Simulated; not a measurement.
# CsYbCl3 (Pm-3m): a soft mode frozen in, part 3 of 3

Wanted: the energy along a soft mode of CsYbCl3 (Pm-3m) and the structure at the end.

DFT PBEsol+U, scalar-relativistic, plane waves, PAW.

So far. Step 5 (Energy along the mode, all amplitudes (two of the runs …): The lowest of the steps tried is at 0.22 Å, 0.988 meV/atom below the parent; the bottom of the well need not coincide with a step. Step 7 (The new phase in its own primitive cell): The largest force component left is 0.10 meV/Å and the pressure is 0.000 GPa, within the tolerances set. The cell now holds 30.94 Å³/atom. The relaxed cell has a = 7.618, c = 18.468 Å (conventional setting).

### Step 8. Modes of the new phase, k-mesh 3×3×3

A relaxed structure may still be a saddle point, so its zone-centre modes are computed. The response to a homogeneous field gives the Born charges and the dielectric tensor.

Contents of input.yaml:

```yaml
crystal:
  lattice:
    - [3.809070873, 2.1991680939, 6.1559104954]
    - [-3.809070873, 2.1991680939, 6.1559104954]
    - [0.0, -4.3983361878, 6.1559104954]
  atoms:
    - { symbol: Cs, position: [0.25, 0.25, 0.25] }
    - { symbol: Cs, position: [0.75, 0.75, 0.75] }
    - { symbol: Yb, position: [0.5, 0.5, 0.5] }
    - { symbol: Yb, position: [0.0, 0.0, 0.0] }
    - { symbol: Cl, position: [0.7158149616, 0.25, 0.7841850384] }
    - { symbol: Cl, position: [0.2841850384, 0.75, 0.2158149616] }
    - { symbol: Cl, position: [0.7841850384, 0.7158149616, 0.25] }
    - { symbol: Cl, position: [0.2158149616, 0.2841850384, 0.75] }
    - { symbol: Cl, position: [0.75, 0.2158149616, 0.2841850384] }
    - { symbol: Cl, position: [0.25, 0.7841850384, 0.7158149616] }
kpoints:
  mp_grid: { grid: [3, 3, 3] }
hamiltonian:
  xc: pbesol
  hubbard: { sites: [{ species: Yb, l: f, u_eff: 6.0 }] }
scf:
  occupations: { method: fixed }
  convergence: { dr2_threshold: 1.0e-10 }
output:
  eigenvalues: true
phonons:
  method: dfpt
  dielectric: true
  rigid_motions: translations
```

Command:

```sh
$ dft run input.yaml --threads 8 --pin off --max-ram 14336MiB --backend cpu --events-out ev --progress --plain --runs-dir out
```

Numbers of over 12 decimals in the logs are rounded to 6 here.

Output:

```text
[...]
Crystal: 10 atoms, lattice volume = 309.401 Å³
Basis set: ecut = 420 eV, 6021 PW (Γ), exchange–correlation on 108×108×108 points (8 copies of the dense FFT grid, shifted against one another)
Bands: 65, of which v1, the nominal top of the filled ones, is band 54 counted from 1 (53 counted from 0)
Symmetry: 12 space group operations
k-points: 14 of 27 (irreducible under 1 space group operation, time reversal used)
[...]
SCF iter   1: F=—  HF=-44914.089350 eV  |F-HF|=—  |Δ(HF+E_count)|=         —  Δρ=4.07e-2  dr2=7.08e0  ethr=3.10e-3  ⟨swp⟩=7.9  Hψ=3239  notcnv=0  defer=88
[...]
SCF iter  12: F=-44911.287377 eV  HF=-44911.287377 eV  |F-HF|=0.00e0  |Δ(HF+E_count)|=  2.62e-10  Δρ=8.77e-8  dr2=2.83e-11  ethr=1.00e-12  ⟨swp⟩=20.6  Hψ=9240  notcnv=0
SCF 1 converged in 12 iterations: F = -44911.287377 eV  dr2 = 2.83e-11
[...]
NSCF: frozen V_eff on 13 k-points
[...]
DFPT response loops at Γ: preconditioner auto → Resta (q_TF=auto, 2.289 Å⁻¹)  ε∞=4.4 (no band partly filled); β = 1.00, the filter's whole step (`scf.mixing.beta` (0.50) is not read by the response loops at its default; to damp them type it under 1.00, their step now; it binds the ground state too); Broyden in place of MSR1
── the response to a field inside a basis, on 4×4×4 k-points: an SCF that follows is theirs, and a resumed run solves both again ──
Bands: 55, of which v1, the nominal top of the filled ones, is band 54 counted from 1 (53 counted from 0)
k-points: 10 of 64
[...]
Eigensolver: Dense (10 Hₖ)
SCF iter   1: F=—  HF=-44910.920210 eV  |F-HF|=—  |Δ(HF+E_count)|=         —  Δρ=4.94e-4  dr2=2.58e-4  ethr=1.00e-1
[...]
SCF iter   9: F=-44910.920265 eV  HF=-44910.920265 eV  |F-HF|=1.46e-11  |Δ(HF+E_count)|=  1.16e-10  Δρ=5.07e-8  dr2=9.68e-12  ethr=1.00e-12
SCF 1 converged in 9 iterations: F = -44910.920265 eV  dr2 = 9.68e-12
[...]
SCF converged after 12 iterations
Free energy (F): -44911.287377 eV
[...]
Internal energy: -44911.287377 eV  (E = F + TS)
E sigma→0 (E₀):  -44911.287377 eV
Fermi energy:    5.235518 eV
[...]
--- Band table (eV; the first three rows and the last of 14) ---
  k-point 0: bands = [... 50 lower, 5.0805, 5.2248, 5.2248, 5.2355, 8.3525, 8.8779, 8.8779, 8.8824, ... 7 higher]
  k-point 1: bands = [... 50 lower, 5.0587, 5.1143, 5.1480, 5.1538, 9.2536, 9.4211, 9.4409, 9.5540, ... 7 higher]
  k-point 2: bands = [... 50 lower, 5.0587, 5.1143, 5.1480, 5.1538, 9.2536, 9.4211, 9.4409, 9.5540, ... 7 higher]
  k-point 13: bands = [... 50 lower, 5.0908, 5.1008, 5.1164, 5.1265, 9.6324, 10.0226, 10.0377, 10.2182, ... 7 higher]
Occupation matrices written to <dir>
[...]
k mesh reduced under 1 symmetry operation, with k and −k counted as one. Each operation leaves every solved perturbation unchanged. A smaller set is not considered because the run has a Hubbard term
  ASR residual: 1.040e-4 → 0.000e0 eV/Å²; symmetrization residual: 1.237e-7 eV/Å²
  ASR residual per site (eV/Å²): 2.13e-5 2.13e-5 1.04e-4 1.04e-4 4.72e-5 4.72e-5 4.73e-5 4.73e-5 4.72e-5 4.72e-5
  Γ frequencies (cm⁻¹): -10.66 -10.66 0.00 0.00 0.00 35.11 37.00 44.77 44.77 44.88 44.88 45.52 62.84 62.84 74.87 77.08 82.01 82.01 103.93 110.03 111.84 111.84 111.91 111.91 223.66 223.66 226.96 229.45 229.45 270.15
  ε∞ (high-frequency dielectric tensor):
        3.026964    -0.000000     0.000000
       -0.000000     3.026964     0.000000
        0.000000     0.000000     3.007843
  softest optical mode at Γ: -10.66 cm⁻¹; the repairs (sum rule, projections) moved no ω² at Γ by more than (0.64 cm⁻¹)²
  Born effective charges Z* (e; rows j = field, columns β = displacement):
    site 0:
         1.34879   -0.00000    0.00000
        -0.00000    1.34879   -0.00000
         0.00000    0.00000    1.32705
    site 1:
         1.34879   -0.00000    0.00000
        -0.00000    1.34879   -0.00000
         0.00000    0.00000    1.32705
    site 2:
         2.46936   -0.05723    0.00000
         0.05723    2.46936   -0.00000
         0.00000   -0.00000    2.42211
    site 3:
         2.46936    0.05723    0.00000
        -0.05723    2.46936   -0.00000
         0.00000    0.00000    2.42211
    site 4:
        -1.44459    0.29769   -0.42183
         0.29769   -1.10084    0.24354
        -0.42856    0.24743   -1.24972
    site 5:
        -1.44459    0.29769   -0.42183
         0.29769   -1.10084    0.24354
        -0.42856    0.24743   -1.24972
    site 6:
        -0.92897   -0.00000   -0.00000
        -0.00000   -1.61646   -0.48708
        -0.00000   -0.49486   -1.24972
    site 7:
        -0.92897   -0.00000   -0.00000
        -0.00000   -1.61646   -0.48708
        -0.00000   -0.49486   -1.24972
    site 8:
        -1.44459   -0.29769    0.42183
        -0.29769   -1.10084    0.24354
         0.42856    0.24743   -1.24972
    site 9:
        -1.44459   -0.29769    0.42183
        -0.29769   -1.10084    0.24354
         0.42856    0.24743   -1.24972
  Z* charge neutrality: 2.339e-2 e pre-enforcement
  solved inside a basis spanned on kpoints, on 4×4×4 k-points, its susceptibility summed on 8×8×8: ε∞ is read to err by 1.4e-2, Z* by 3.1e-2 e (field_mesh: kpoints solves on kpoints); Z* is corrected for what the basis lacks
  optical modes at Γ without the LO–TO term, one row a degenerate level:
      ω (cm⁻¹)  modes    IR ((D/Å)²/amu)
        -10.66      2             0.0000
         35.11      1             0.0000
         37.00      1             1.1325
         44.77      2             0.0000
         44.88      2             1.1069
         45.52      1             0.0000
         62.84      2             0.0472
[...]
optical modes at Γ + LO–TO along q̂ = [1.0000, 0.0000, 0.0000]:
      ω (cm⁻¹)  modes    IR ((D/Å)²/amu)
[...]
optical modes at Γ + LO–TO along q̂ = [0.0000, 1.0000, 0.0000]:
      ω (cm⁻¹)  modes    IR ((D/Å)²/amu)
[...]
optical modes at Γ + LO–TO along q̂ = [0.0000, 0.0000, 1.0000]:
      ω (cm⁻¹)  modes    IR ((D/Å)²/amu)
[...]
62.84      2             0.0472
         77.08      1             0.0000
         82.01      2             6.7129
        103.93      1             0.0000
        108.57      1             2.1597
        110.03      1             0.0000
        111.84      2             0.7274
        111.91      2             0.0000
        223.66      2             0.0000
        229.45      2            10.4216
        256.24      1             6.9714
        270.15      1             0.0000
```

Wall time 79 s (8 threads of Intel Xeon Platinum 8559C (Emerald Rapids), shared host); peak memory 4.6 GiB; 9.1 min of CPU time.

Numbers from this step:

```
sum-rule residual before enforcement                    : 1.04e-4 eV/Å²
miss of the charge sum rule                             : 0.02339 e
estimated error of the dielectric tensor                : 0.01424
estimated error of the Born charges                     : 0.03111 e
point group                                             : -3m
highest optical mode at the zone centre (no LO-TO term) : 270.1 cm⁻¹
lowest optical zone-centre mode                         : -10.66 cm⁻¹
mean high-frequency dielectric constant                 : 3.021
largest Born charge (third of the trace)                : 2.454 e
top of the zone-centre spectrum with the field          : 270.1 cm⁻¹
```

Without the LO-TO term. Patterns of degenerate modes are one choice out of their space. Modes at Γ, with each element's share of the kinetic energy (negative means imaginary):

| mode | frequency (cm⁻¹) | symmetry | Cs % | Yb % | Cl % |
| --- | --- | --- | --- | --- | --- |
| 1 | -10.7 | Eg | 5 | 0 | 95 |
| 2 | -10.7 | Eg | 5 | 0 | 95 |
| 3 | 0.0 | acoustic | 32 | 42 | 26 |
| 4 | 0.0 | acoustic | 32 | 42 | 26 |
| 5 | 0.0 | acoustic | 32 | 42 | 26 |
| 6 | 35.1 | A2g | 100 | 0 | 0 |
| 7 | 37.0 | A2u | 67 | 17 | 16 |
| 8 | 44.8 | Eg | 95 | 0 | 5 |
| 9 | 44.8 | Eg | 95 | 0 | 5 |
| 10 | 44.9 | Eu | 61 | 22 | 17 |
| 11 | 44.9 | Eu | 61 | 22 | 17 |
| 12 | 45.5 | A1g | 0 | 0 | 100 |
| 13 | 62.8 | Eu | 5 | 6 | 89 |
| 14 | 62.8 | Eu | 5 | 6 | 89 |
| 15 | 74.9 | A2u | 0 | 31 | 69 |
| 16 | 77.1 | A1u | 0 | 6 | 94 |
| 17 | 82.0 | Eu | 2 | 26 | 72 |
| 18 | 82.0 | Eu | 2 | 26 | 72 |
| 19 | 103.9 | A2g | 0 | 0 | 100 |
| 20 | 110.0 | A1u | 0 | 94 | 6 |
| 21 | 111.8 | Eu | 0 | 93 | 7 |
| 22 | 111.8 | Eu | 0 | 93 | 7 |
| 23 | 111.9 | Eg | 0 | 0 | 100 |
| 24 | 111.9 | Eg | 0 | 0 | 100 |
| 25 | 223.7 | Eg | 0 | 0 | 100 |
| 26 | 223.7 | Eg | 0 | 0 | 100 |
| 27 | 227.0 | A2u | 0 | 11 | 89 |
| 28 | 229.4 | Eu | 0 | 11 | 89 |
| 29 | 229.4 | Eu | 0 | 11 | 89 |
| 30 | 270.1 | A2g | 0 | 0 | 100 |

Displacements in mode 6 (35.1 cm⁻¹), the largest set to 1:
```
Cs1  0.00  0.00 -1.00
Cs2  0.00  0.00  1.00
Yb3  0.00  0.00  0.00
Yb4  0.00  0.00  0.00
Cl5  0.03 -0.02 -0.05
Cl6 -0.03  0.02  0.05
Cl7  0.00  0.04 -0.05
Cl8  0.00 -0.04  0.05
Cl9  0.03  0.02  0.05
Cl10-0.03 -0.02 -0.05
```

Displacements in mode 18 (82.0 cm⁻¹), the largest set to 1:
```
Cs1 -0.10  0.00  0.00
Cs2 -0.10  0.00  0.00
Yb3 -0.29  0.21  0.00
Yb4 -0.28 -0.22  0.00
Cl5  0.38  0.37 -0.25
Cl6  0.38  0.37 -0.25
Cl7  1.00  0.00  0.00
Cl8  1.00  0.00  0.00
Cl9  0.38 -0.35  0.25
Cl10 0.38 -0.35  0.25
```

Optical modes at the zone centre, without and with the macroscopic field of the longitudinal modes; each column is sorted by frequency, so a row need not hold one and the same mode. Modes with and without the field, by row:

| rank among optical modes | no field (cm⁻¹) | q along (1, 0, 0) (cm⁻¹) | q along (0, 0, 1) (cm⁻¹) |
| --- | --- | --- | --- |
| 1 | -10.7 | -10.7 | -10.7 |
| 2 | -10.7 | -10.7 | -10.7 |
| 3 | 35.1 | 35.1 | 35.1 |
| 4 | 37 | 37 | 44.8 |
| 5 | 44.8 | 44.8 | 44.8 |
| 6 | 44.8 | 44.8 | 44.9 |
| 7 | 44.9 | 44.9 | 44.9 |
| 8 | 44.9 | 45.5 | 45.5 |
| 9 | 45.5 | 49.2 | 46.8 |
| 10 | 62.8 | 62.8 | 62.8 |
| 11 | 62.8 | 63 | 62.8 |
| 12 | 74.9 | 74.9 | 77.1 |
| 13 | 77.1 | 77.1 | 82 |
| 14 | 82 | 82 | 82 |
| 15 | 82 | 103.9 | 103.9 |
| 16 | 103.9 | 105.5 | 108.6 |
| 17 | 110 | 110 | 110 |
| 18 | 111.8 | 111.8 | 111.8 |
| 19 | 111.8 | 111.9 | 111.8 |
| 20 | 111.9 | 111.9 | 111.9 |
| 21 | 111.9 | 123.2 | 111.9 |
| 22 | 223.7 | 223.7 | 223.7 |
| 23 | 223.7 | 223.7 | 223.7 |
| 24 | 227 | 227 | 229.4 |
| 25 | 229.4 | 229.4 | 229.4 |
| 26 | 229.4 | 258.5 | 256.2 |
| 27 | 270.1 | 270.1 | 270.1 |

Born charge (rows field, columns displacement) (e), principal values of the symmetric part by kind of site:

| atom | atoms with these values | low | middle | high | mean |
| --- | --- | --- | --- | --- | --- |
| Cs1 | 2 | 1.33 | 1.35 | 1.35 | 1.34 |
| Yb3 | 2 | 2.42 | 2.47 | 2.47 | 2.45 |
| Cl5 | 6 | -1.96 | -0.93 | -0.91 | -1.27 |

In full for Cl5:

```
-1.44  0.30 -0.42
 0.30 -1.10  0.24
-0.43  0.25 -1.25
```

High-frequency dielectric tensor:

```
3.03 0.00 0.00
0.00 3.03 0.00
0.00 0.00 3.01
```

Transverse modes; imaginary modes are left out. Lines of the infrared spectrum (strongest = 100):

| position (cm⁻¹) | lines merged | relative intensity |
| --- | --- | --- |
| 35 | 1 | 0.0 |
| 37 | 1 | 11 |
| 45 | 2 | 11 |
| 46 | 1 | 0.0 |
| 63 | 1 | 0.5 |
| 75 | 1 | 27 |
| 77 | 1 | 0.0 |
| 82 | 1 | 64 |
| 104 | 1 | 0.0 |
| 110 | 1 | 0.0 |
| 112 | 2 | 7.0 |
| 224 | 1 | 0.0 |
| 227 | 1 | 50 |
| 230 | 1 | 100 |
| 270 | 1 | 0.0 |

Before it was imposed, the acoustic sum rule was missed by 1.0e-4 eV/Å² and the charge sum rule by 0.023 e. Small misses are needed for a sound result but don't prove that mesh and cutoff are converged. The lowest optical mode is imaginary, 10.7i cm⁻¹, so the energy falls along it.

### Step 9. Outcome

```json
{
  "unstable mode of the parent": "q = (-0.5, -0.5, -0.5), 30i cm⁻¹",
  "depth at the lowest point sampled": "0.988 meV/atom",
  "largest atomic shift at that point": "0.22 Å",
  "space group reached (within 0.01 Å)": "R-3c",
  "energy gained over the parent (first relaxation, on the mesh of the frozen mode)": "1.17 meV/atom",
  "volume per atom, phase reached": "30.9 Å³",
  "gap on the k-mesh, phase reached": "3.12 eV",
  "lowest optical zone-centre mode, phase reached": "-10.7 cm⁻¹",
  "highest optical mode at the zone centre (no LO-TO term), phase reached": "270 cm⁻¹"
}
```

In words: Along this mode the structure falls into R-3c, 1.17 meV/atom below the parent. At the parent's cell the well is 0.988 meV/atom deep on the steps tried, with its lowest point at a shift of 0.22 Å. Relaxing atoms and cell changes the gain by +0.18 meV/atom against the lowest step (energies at zero smearing). The new phase still has an imaginary mode at the zone centre of its cell, so it is a saddle point on the way to a lower structure. How so shallow a well moves with the k mesh was not tested. Of the 3 patterns followed to their end from this parent, this one ends 0.421 meV/atom above the lowest, I4/mcm. Another end point lies within 1 meV/atom; how such a difference moves with mesh and cutoff was not tested. Each path keeps the symmetry of its pattern, so a lower phase may lie along a pattern not tried. Spin-orbit coupling is left out, which can matter for the heavy elements here.

[Logs are printed without paths, hosts, clocks, repeated set-up lines and the standing remarks that a program may print on its own settings, such as how far it seeks lower states.]

[Hosts, paths, dates, database ids (printed as entryN), source tags and the programs' standing remarks are cut or masked in the printed files.]
